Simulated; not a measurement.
## BaTiO3 (Barioperovskite, Amm2): in-plane stress against strain, fitted and tested on a withheld row

System: BaTiO3 (Barioperovskite, Amm2), 3 O, 1 Ti and 1 Ba in the cell. From the study “BaTiO3 (Barioperovskite, Amm2): modes against biaxial strain in the (001) plane, that of a and b”.

Method: DFT LDA, scalar-relativistic, plane waves, PAW; PAW set soft_1. Settings shared by all rows: cutoff 420 eV. Spin-orbit coupling is left out, which can matter for the heavy elements here. The PAW files were made for PBE; the program adapts parts of them to the functional of the run, but their partial waves stay those of PBE, an approximation that was not tested in this session. Only the zone centre was solved, so an instability at another wavevector cannot show here.

Stress is positive in compression; energies are extrapolated to zero smearing, and E0 is that at rest; the axis is the normal of the plane; imaginary frequencies occur in the series; the edges not held and the atoms are relaxed in each cell.

Computed values, one withheld:

```tsv
strain (%)	in-plane stress (GPa)
-4	18.61
-3	13.28
-2	8.39
-1	3.97
0	0.00
1	?
2	-6.61
3	-9.29
4	-11.60
```

**Question.** Choose a law, fit it, and give the withheld in-plane stress (strain = 1 %).

**Law.** Hooke's law makes the stress proportional to the strain at first, and higher-order elasticity bends the line, so a cubic is fitted; stress is positive in compression. In symbols, σ = c0 + c1 x + c2 x² + c3 x³, x in %, with in-plane stress in GPa.

**Fit.** Least squares on 8 rows gives c0 = 0.011956, c1 = -3.7413, c2 = 0.21883 and c3 = -0.002193.

```tsv
strain (%)	computed	fit	computed − fit
-4	18.61	18.619	-0.009
-3	13.28	13.265	0.015
-2	8.39	8.387	0.003
-1	3.97	3.974	-0.004
0	0.00	0.012	-0.012
2	-6.61	-6.613	0.003
3	-9.29	-9.302	0.012
4	-11.60	-11.592	-0.008
```

The slope at zero strain gives a biaxial modulus of −100 c1 = 374 GPa in the (001) plane, that of a and b.

**Prediction.** At strain = 1 % the law predicts -3.513 GPa. The computed value is -3.52 GPa, within one unit of its last digit of the prediction. The row lies between fitted rows, so this is an interpolation. The miss is of the size of the rounding of the printed values.

Measured cost of this study's runs, whether or not they are used above (LDA, BaTiO3, 5 atoms, cutoff 420 eV), all on 8 threads of Arm Neoverse N1, shared host:

| run | k-mesh | runs | wall time |
| --- | --- | --- | --- |
| cell relaxation | 6×6×6 | 1 | 19 s |
| cell relaxation | 8×8×8 | 10 | 27 to 49 s each |
| DFPT phonons | 8×8×8 | 9 | 3.4 to 3.7 min each |

[Logs are printed without paths, hosts, clocks, repeated set-up lines and the standing remarks that a program may print on its own settings, such as how far it seeks lower states.]

[Hosts, paths, dates, database ids (printed as entryN), source tags and the programs' standing remarks are cut or masked in the printed files.]
